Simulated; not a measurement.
# SiSe2 (model structure) sheet: optical absorption, part 2 of 3

Wanted: the polarisability per area and the absorbance of a SiSe2 (model structure) sheet. The cell was made here by substitution or stacking, whether or not such a phase is known.

DFT, PBE, plane-wave PAW, default files, scalar-relativistic, independent-particle optical response without local fields.

So far: The starting structure; Relaxation.

### Step 3. Ground state and bands

First the ground state: is it a metal or has it a gap?

This step: DFT, PBE, plane-wave PAW, default files, scalar-relativistic, ground state.

The cell differs from the one that the last finished run ended in (c 29.505 → 17.870 Å).

File input.yaml:

```yaml
crystal:
  lattice:
    - [3.5080771663, 2.8e-09, 0.0]
    - [-1.7540385856, 3.0380839431, 0.0]
    - [0.0, 0.0, 17.87]
  atoms:
    - { symbol: Se, position: [0.3333333333, 0.6666666667, 0.4196111116] }
    - { symbol: Se, position: [0.6666666667, 0.3333333333, 0.5803888884] }
    - { symbol: Si, position: [0.0, 0.0, 0.5] }
kpoints:
  mp_grid: { grid: [9, 9, 1] }
  band_path:
    path:
      - [0.0, 0.0, 0.0]
      - [0.5, 0.0, 0.0]
      - [0.33333333, 0.33333333, 0.0]
      - [0.0, 0.0, 0.0]
    npoints: 20
scf:
  occupations: { method: fermi_dirac, width: 0.05 }
  n_extra_bands: 7
hamiltonian:
  xc: pbe
  pseudopotentials: { kind: paw }
output:
  forces: true
  stress: true
  populations: true
  write_bands: true
  write_density: true
  write_potential: true
  elf: true
  volumetric_format: npy
```

Run with:

```bash
> dft run input.yaml --threads 4 --pin off --max-ram 8192MiB --backend cpu --events-out ev --progress --plain --runs-dir out
```

Numbers of over 12 decimals in the logs are rounded to 6 here.

Output:

```text
[...]
Crystal: 3 atoms, lattice volume = 190.455 Å³
Basis set: ecut = 420 eV, 3725 PW (Γ), exchange–correlation on 48×48×240 points (8 copies of the dense FFT grid, shifted against one another)
Bands: 25, of which v1, the nominal top of the filled ones, is band 18 counted from 1 (17 counted from 0)
Symmetry: 12 space group operations
[...]
k-points: 12 of 81
[...]
SCF iter   1: F=—  HF=-11574.961938 eV  |F-HF|=—  |Δ(HF+E_count)|=         —  Δρ=1.13e-3  dr2=5.70e-3  ethr=1.77e-3  ⟨swp⟩=8.5  Hψ=1673  notcnv=0  defer=3
[...]
SCF iter   7: F=-11574.962733 eV  HF=-11574.962734 eV  |F-HF|=7.61e-8  |Δ(HF+E_count)|=   1.54e-7  Δρ=3.21e-6  dr2=8.97e-8  ethr=2.78e-10  ⟨swp⟩=17.5  Hψ=2395  notcnv=0
SCF 1 converged in 7 iterations: F = -11574.962733 eV  dr2 = 8.97e-8
[...]
NSCF: frozen V_eff on 61 k-points
SCF converged after 7 iterations
Free energy (F): -11574.962733 eV
[...]
Internal energy: -11574.962374 eV  (E = F + TS)
E sigma→0 (E₀):  -11574.962554 eV
Entropy (-TS):   -0.000359 eV (-0.120 meV/atom)
Fermi energy:    -0.755421 eV
[...]
--- Forces (eV/Å), atoms counted from 1 ---
  atom   1  Se     0.00000000    -0.00000000    -0.00039390
  atom   2  Se    -0.00000000     0.00000000     0.00039390
  atom   3  Si     0.00000000     0.00000000     0.00000000
  max |Σ_I F_I| component: 2.31e-18 eV/Å
--- Stress (GPa, compression-positive) ---
       -0.000514      -0.000000       0.000000
       -0.000000      -0.000514       0.000000
        0.000000       0.000000       0.000943
  P = ⅓ Tr σ = -0.0000 GPa (-0.000 kbar)
--- Band table (eV; the first three rows and the last of 12) ---
  k-point 0: bands = [... 14 lower, -1.5498, -1.5498, -1.3573, -1.3573, 1.1957, 2.4550, 3.2935, 3.2935, ... 3 higher]
  k-point 1: bands = [... 14 lower, -2.3869, -2.2297, -1.9940, -1.0443, 1.8833, 2.8243, 3.5913, 3.6261, ... 3 higher]
  k-point 2: bands = [... 14 lower, -3.3161, -3.0059, -2.2095, -1.1401, 1.1511, 3.3565, 4.2832, 4.5074, ... 3 higher]
  k-point 11: bands = [... 14 lower, -5.7535, -5.3268, -2.2496, -2.2496, 1.0013, 4.4726, 4.4726, 5.5109, ... 3 higher]
--- Löwdin populations: 3 sites ---
  site symbol       q [e]
     0     Se     16.1319
     1     Se     16.1319
     2     Si      3.5461
  spilling = 0.005280 (of n_electrons = 36.000000)
```

It took 1.9 s on 4 threads of Arm Neoverse V2, shared host; peak memory 0.49 GiB.

This step gave:

* free energy: -11574.9627 eV
* Fermi energy: -0.7554 eV
* gap by band count: 0.5707 eV
* electrons: 36
* symmetry operations: 12
* gap on the path: 0.4802 eV
* least direct gap on the path: 1.089 eV

There is a gap, 0.48 eV on the path, so no carriers' term is needed.

The electronic bands at the labelled points (eV, zero at the Fermi level; v1 is the highest filled band, c1 the lowest empty one):

```
  point     v4     v3     v2     v1    c1    c2    c3    c4
      Γ  -0.79  -0.79  -0.60  -0.60  1.95  3.21  4.05  4.05
halfway  -2.83  -2.42  -1.41  -0.45  1.64  4.18  5.15  5.20
      M  -3.18  -3.09  -1.44  -0.89  0.20  3.94  4.62  5.25
halfway  -4.38  -3.47  -1.61  -1.32  1.44  4.78  5.18  5.63
      K  -5.00  -4.57  -1.49  -1.49  1.76  5.23  5.23  6.27
halfway  -4.00  -2.17  -1.69  -0.97  2.39  4.22  5.30  5.42
      Γ  -0.79  -0.79  -0.60  -0.60  1.95  3.21  4.05  4.05
```

ELF in the ca plane at fractional y = 0.000, with atoms of Si within 0.2 Å of it. It is the smooth field of the valence electrons, not physical close to the nuclei.

Values, 5 rows by 16 columns, each cell a mean:
```
0.00 0.00 0.00 0.00 0.00 0.03 0.18 0.48 0.46 0.25 0.05 0.00 0.00 0.00 0.00 0.00
0.00 0.00 0.00 0.00 0.02 0.28 0.59 0.57 0.53 0.61 0.36 0.04 0.00 0.00 0.00 0.00
0.00 0.00 0.00 0.00 0.04 0.45 0.71 0.47 0.39 0.70 0.54 0.07 0.00 0.00 0.00 0.00
0.00 0.00 0.00 0.00 0.01 0.19 0.48 0.60 0.57 0.52 0.25 0.02 0.00 0.00 0.00 0.00
0.00 0.00 0.00 0.00 0.00 0.02 0.13 0.41 0.40 0.19 0.02 0.00 0.00 0.00 0.00 0.00
```
Atoms in or near the plane, at fractional coordinates: Si at (0.50, 0.00).

Electrostatic potential energy in the ca plane at fractional y = 0.000, with atoms of Si within 0.2 Å of it. With pseudopotentials it is smooth inside the atoms' cores, unlike the true potential.

Ten even steps from '0' (-21 eV) to '9' (5 eV), each cell a mean:
```
99999999999999999986100048999999999999999999
99999999999999999987511368899999999999999999
99999999999999999877776777789999999999999999
99999999999999998655788865579999999999999999
99999999999999998756788775689999999999999999
99999999999999999877654677889999999999999999
99999999999999999987300158999999999999999999
99999999999999999986000037999999999999999999
```
Atoms in or near the plane, at fractional coordinates: Si at (0.50, 0.00).

### Step 4. Spectrum

With the density converged, the vertical transitions are summed over the zone.

This step: DFT, PBE, plane-wave PAW, default files, scalar-relativistic, independent-particle optical response without local fields.

input.yaml, the sections that differ from step 3:

```yaml
kpoints:
  mp_grid: { grid: [9, 9, 1] }
scf:
  occupations: { method: fixed }
output:
  optics:
    e_range: [0, 20]
    de: 0.05
    sigma: 0.05
    nscf_kmesh: { grid: [15, 15, 1] }
    bands: { spectra_wanted_up_to: 20 }
# crystal, hamiltonian: as in step 3
```

Output:

```text
[...]
Crystal: 3 atoms, lattice volume = 190.455 Å³
Basis set: ecut = 420 eV, 3725 PW (Γ)
Bands: 22, of which v1, the nominal top of the filled ones, is band 18 counted from 1 (17 counted from 0)
Symmetry: 12 space group operations
[...]
k-points: 12 of 81
[...]
SCF iter   1: F=—  HF=-11574.961246 eV  |F-HF|=—  |Δ(HF+E_count)|=         —  Δρ=1.09e-3  dr2=4.56e-3  ethr=1.77e-3  ⟨swp⟩=5.5  Hψ=1186  notcnv=0  defer=19
[...]
SCF iter   9: F=-11574.962720 eV  HF=-11574.962720 eV  |F-HF|=1.46e-11  |Δ(HF+E_count)|=  5.46e-12  Δρ=3.10e-8  dr2=1.00e-12  ethr=1.00e-12  ⟨swp⟩=6.7  Hψ=1257  notcnv=0
SCF 1 converged in 9 iterations: F = -11574.962720 eV  dr2 = 1.00e-12
[...]
output.optics: what the bands over the 79 summed would add to eps1, eps2 and the energy-loss function is held between a lower and an upper bound (5 Lanczos steps). eps1, eps2 and their loss function (loss_summed_bands) are given on every row as the summed bands alone make them. Along an axis, on a row where the two bounds hold the loss function to about 1 % of the greater of itself and 0.5 % of |1/eps|, its cell (loss_completed) is given, with the completed eps1 and eps2 that it is formed of (a cell that is left empty reads nan in the table and null in the record). The two bounds hold it so along every axis on all 401 rows up to 20.000 eV. [rest of the remark cut]
SCF converged after 9 iterations
Free energy (F): -11574.962720 eV
[...]
Internal energy: -11574.962720 eV  (E = F + TS)
E sigma→0 (E₀):  -11574.962720 eV
Fermi energy:    -1.043817 eV
[...]
--- Band table (eV; the first three rows and the last of 12) ---
  k-point 0: bands = [... 14 lower, -1.5494, -1.5494, -1.3569, -1.3569, 1.1962, 2.4554, 3.2939, 3.2939]
  k-point 1: bands = [... 14 lower, -2.3866, -2.2293, -1.9935, -1.0438, 1.8838, 2.8249, 3.5917, 3.6268]
  k-point 2: bands = [... 14 lower, -3.3157, -3.0055, -2.2092, -1.1397, 1.1515, 3.3572, 4.2836, 4.5091]
  k-point 11: bands = [... 14 lower, -5.7531, -5.3264, -2.2493, -2.2493, 1.0016, 4.4729, 4.4729, 5.5112]
```

Run time: 17 s. Hardware: 4 threads; peak memory 1.1 GiB.

Numbers from this step:

| Property | Result |
| --- | --- |
| static polarisability along x | 5.177 Å |
| onset (0.5 % absorbance, or the direct gap if higher) | 1.357 eV |
| strongest absorbance peak | 4.900 eV |
| peak absorbance | 30.12 % |
| least direct gap on the mesh | 1.108 eV |
| bands summed | 79 |
| spectra valid up to | 25.82 eV |
| program's estimate of the k-sum error in Im epsilon | 0.1 % |
| electrons in the f-sum | 16.23 |

The absorbance of the free sheet, E ∥ x or y has structure finer than the step of the table below, so its rows give means over 0.5 eV, whole bins alone (the curve runs from 0 to 20 eV). Peaks (eV: height): 3.05: 8.34, 4.10: 24.7, 4.90: 30.1, 6.70: 18.9, 7.75: 13.2.

The absorbance of the free sheet, E ∥ x or y by photon energy; means over each step:

```
photon energy (eV)  absorbance of the free sheet, E ∥ x or y (%)
               0.5                                             0
               1.0                                        0.0660
               1.5                                         0.692
               2.0                                          1.61
               2.5                                          2.47
               3.0                                          5.84
               3.5                                          13.1
               4.0                                          21.2
               4.5                                          15.7
               5.0                                          22.8
               5.5                                          18.4
               6.0                                          19.0
               6.5                                          16.4
               7.0                                          11.7
               7.5                                          10.4
               8.0                                          10.7
               8.5                                          9.68
               9.0                                          8.56
               9.5                                          6.61
              10.0                                          4.64
              10.5                                          3.87
              11.0                                          4.55
              11.5                                          4.73
              12.0                                          4.74
              12.5                                          4.22
              13.0                                          3.75
              13.5                                          3.79
              14.0                                          3.98
              14.5                                          3.13
              15.0                                          2.25
              15.5                                          2.22
              16.0                                          2.33
              16.5                                          2.09
              17.0                                          1.96
              17.5                                          1.82
              18.0                                          1.79
              18.5                                          1.75
              19.0                                          1.65
              19.5                                          1.44
```

The Im polarisability per area, E ∥ x or y has structure finer than the step of the table below, so its rows give means over 0.5 eV, whole bins alone (the curve runs from 0 to 20 eV). Peaks (eV: height): 3.05: 4.72, 4.10: 12.9, 4.90: 14.5.

The Im polarisability per area, E ∥ x or y by photon energy; means over each step:

```
photon energy (eV)  Im polarisability per area, E ∥ x or y (Å)
               0.5                                           0
               1.0                                      0.0873
               1.5                                       0.715
               2.0                                        1.29
               2.5                                        1.57
               3.0                                        3.28
               3.5                                        6.92
               4.0                                        10.9
               4.5                                        6.59
               5.0                                        9.68
               5.5                                        6.52
               6.0                                        6.26
               6.5                                        4.79
               7.0                                        3.05
               7.5                                        2.44
               8.0                                        2.40
               8.5                                        1.99
               9.0                                        1.65
               9.5                                        1.18
              10.0                                       0.769
              10.5                                       0.604
              11.0                                       0.681
              11.5                                       0.679
              12.0                                       0.652
              12.5                                       0.555
              13.0                                       0.472
              13.5                                       0.459
              14.0                                       0.466
              14.5                                       0.351
              15.0                                       0.242
              15.5                                       0.230
              16.0                                       0.234
              16.5                                       0.204
              17.0                                       0.185
              17.5                                       0.167
              18.0                                       0.159
              18.5                                       0.151
              19.0                                       0.139
              19.5                                       0.117
```

The Re polarisability per area, E ∥ x or y by photon energy:

```
photon energy (eV)  Re polarisability per area, E ∥ x or y (Å)
               0.0                                        5.18
               0.5                                        5.28
               1.0                                        5.72
               1.5                                        6.15
               2.0                                        6.20
               2.5                                        7.58
               3.0                                        8.35
               3.5                                        8.35
               4.0                                        3.75
               4.5                                        2.91
               5.0                                       -2.50
               5.5                                       -1.59
               6.0                                       -1.83
               6.5                                       -2.15
               7.0                                       -3.28
               7.5                                       -1.24
               8.0                                       -2.58
               8.5                                       -2.10
               9.0                                       -2.22
               9.5                                       -2.15
              10.0                                       -1.79
              10.5                                       -1.49
              11.0                                       -1.12
              11.5                                       -1.15
              12.0                                       -1.04
              12.5                                       -1.14
              13.0                                      -0.986
              13.5                                      -0.945
              14.0                                      -0.871
              14.5                                      -0.918
              15.0                                      -0.852
              15.5                                      -0.737
              16.0                                      -0.712
              16.5                                      -0.632
              17.0                                      -0.610
              17.5                                      -0.564
              18.0                                      -0.529
              18.5                                      -0.513
              19.0                                      -0.498
              19.5                                      -0.468
              20.0                                      -0.460
```

(Continued in part 3 of 3.)

[Logs are printed without paths, hosts, clocks, repeated set-up lines and the standing remarks that a program may print on its own settings, such as how far it seeks lower states.]

[Hosts, paths, dates, database ids (printed as entryN), source tags and the programs' standing remarks are cut or masked in the printed files.]
